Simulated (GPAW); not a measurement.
Consider LiTiFeO4 (P1).

```xyz
7
Lattice="3.9529 0.0000 0.0000 -0.0015 3.9906 0.0000 -1.9697 -1.9911 4.6682" Properties=species:S:1:pos:R:3 pbc="T T T"
Fe    3.7889   -0.0014    0.0914
Ti    1.9756   -0.0276    2.4892
O    -0.1667    0.0035    2.1941
O     1.8093    0.0003    0.5043
O     1.8421    2.0061    2.7098
O     1.8250    0.0056    4.4666
Li    1.8113    1.9919    0.3821
```

Absorber: atom 2, with 1 O at 1.83 Å, 4 O at 1.97 to 2.05 Å and 1 O at 2.16 Å (distorted octahedral, site symmetry 1). Method: GPAW, LDA + U (Fe 4.3 eV), full core hole (charged cell), 14-atom cell with 5.4 Å between holes, 3×3×3 k points, dipole transitions, Gaussian full width 0.94 eV up to 4 eV, rising linearly to 3.5 eV at 25 eV.

**Question.** Predict the near-edge structure at the Ti K edge.

Main maxima up to 30 eV above the zero (height): 2.5 eV (0.35), 5.1 eV (0.33) and 17.4 eV (3.02). A K edge sees empty p states. The first eV above the zero hold little dipole weight, as the lowest empty bands are of d character; the main edge, of 4p character, rises through 0.6 near 12 eV above the zero. The total-energy difference plus the lowest empty eigenvalue puts the zero at 4948.42 eV. The tabulated edge of the element is 4966 eV. The functional and the charged cell's background leave an error in such absolute values: in the free atom LDA prices this hole 13.2 eV below PBE (computed apart), and PBE is itself good to a few eV.

The Ti K spectrum (energy from the lowest empty level; intensity scaled to a mean of 1 over the first 20 eV; polarised curves are means over the symmetry-equivalent atoms):

```csv
E (eV),isotropic,ε ∥ x,ε ∥ y,ε ∥ z
-2.00,0.00,0.00,0.00,0.00
-1.25,0.00,0.00,0.00,0.00
-0.50,0.01,0.01,0.02,0.01
0.25,0.07,0.10,0.07,0.05
1.00,0.05,0.08,0.04,0.03
1.75,0.19,0.38,0.08,0.12
2.50,0.35,0.72,0.17,0.15
3.25,0.24,0.49,0.17,0.05
4.00,0.06,0.10,0.06,0.01
4.75,0.24,0.30,0.36,0.07
5.50,0.26,0.36,0.28,0.12
6.25,0.07,0.08,0.05,0.09
7.00,0.11,0.09,0.09,0.16
7.75,0.24,0.18,0.22,0.32
8.50,0.37,0.26,0.34,0.51
9.25,0.39,0.28,0.38,0.51
10.00,0.36,0.30,0.39,0.39
10.75,0.37,0.34,0.44,0.32
11.50,0.43,0.44,0.48,0.38
12.25,0.65,0.73,0.66,0.55
13.00,1.07,1.32,1.10,0.79
13.75,1.58,2.07,1.62,1.04
14.50,1.95,2.57,1.94,1.34
15.25,2.21,2.65,2.18,1.81
16.00,2.54,2.53,2.63,2.46
16.75,2.89,2.37,3.16,3.15
17.50,3.02,2.19,3.38,3.50
18.25,2.80,1.97,3.10,3.34
19.00,2.42,1.76,2.58,2.91
19.75,2.08,1.61,2.09,2.54
20.50,1.84,1.51,1.74,2.26
21.25,1.64,1.44,1.54,1.95
22.00,1.47,1.37,1.45,1.59
22.75,1.32,1.31,1.39,1.27
23.50,1.22,1.25,1.33,1.10
24.25,1.19,1.21,1.29,1.06
25.00,1.21,1.21,1.30,1.11
25.75,1.26,1.25,1.34,1.19
26.50,1.29,1.30,1.36,1.23
27.25,1.29,1.32,1.34,1.21
28.00,1.26,1.32,1.29,1.16
28.75,1.24,1.33,1.25,1.14
29.50,1.28,1.35,1.28,1.21
30.25,1.39,1.39,1.38,1.41
31.00,1.55,1.42,1.53,1.69
31.75,1.69,1.44,1.66,1.96
```

The hole lies in one spin channel, while the script sums the empty states of both and takes the lower zero; where the two channels are split, this blurs and shifts the curve. Quadrupole 1s→3d transitions, which feed the pre-edge, are not in the dipole spectrum. The spins start ferromagnetically in a simple order, which needn't be the measured one; gap and edge can depend on it. The holes are only 5.4 Å apart, so the shape is probably not converged with cell size; no larger cell was run here. The mesh is coarse (0.44 Å⁻¹ between points), so small maxima may be mesh ripples. The structure is a computed Materials Project entry and may be a hypothetical form.

Measured cost of the runs behind these results (GPAW, LDA+U, spin-polarised, LiTiFeO4, cutoff 500 eV), all on 2 MPI ranks of Arm Neoverse V2, shared host:

| run | atoms | k-mesh | spectrum's k-mesh | empty bands | core hole | wall time |
| --- | --- | --- | --- | --- | --- | --- |
| SCF | 7 | 4×4×3 | – | – | – | 68 s |
| core-level spectrum | 14 | 3×3×2 | 3×3×3 | 111 | FCH | 4.8 min |

[Banner, clock and machine lines of the logs are left out without a mark of their own.]

[Logs are printed without paths, hosts, clocks, repeated set-up lines and the standing remarks that a program may print on its own settings, such as how far it seeks lower states.]

[Hosts, paths, dates, database ids (printed as entryN), source tags and the programs' standing remarks are cut or masked in the printed files.]

[Lists of maxima count a maximum above −3 eV only where it reaches 4 % of the highest in the window and stands out from its surroundings by 2 % of it (1.5 % where it reaches 55 %); shoulders and weaker maxima are passed over, and of the rest the first, up to two pre-edge ones and the few strongest are named.]
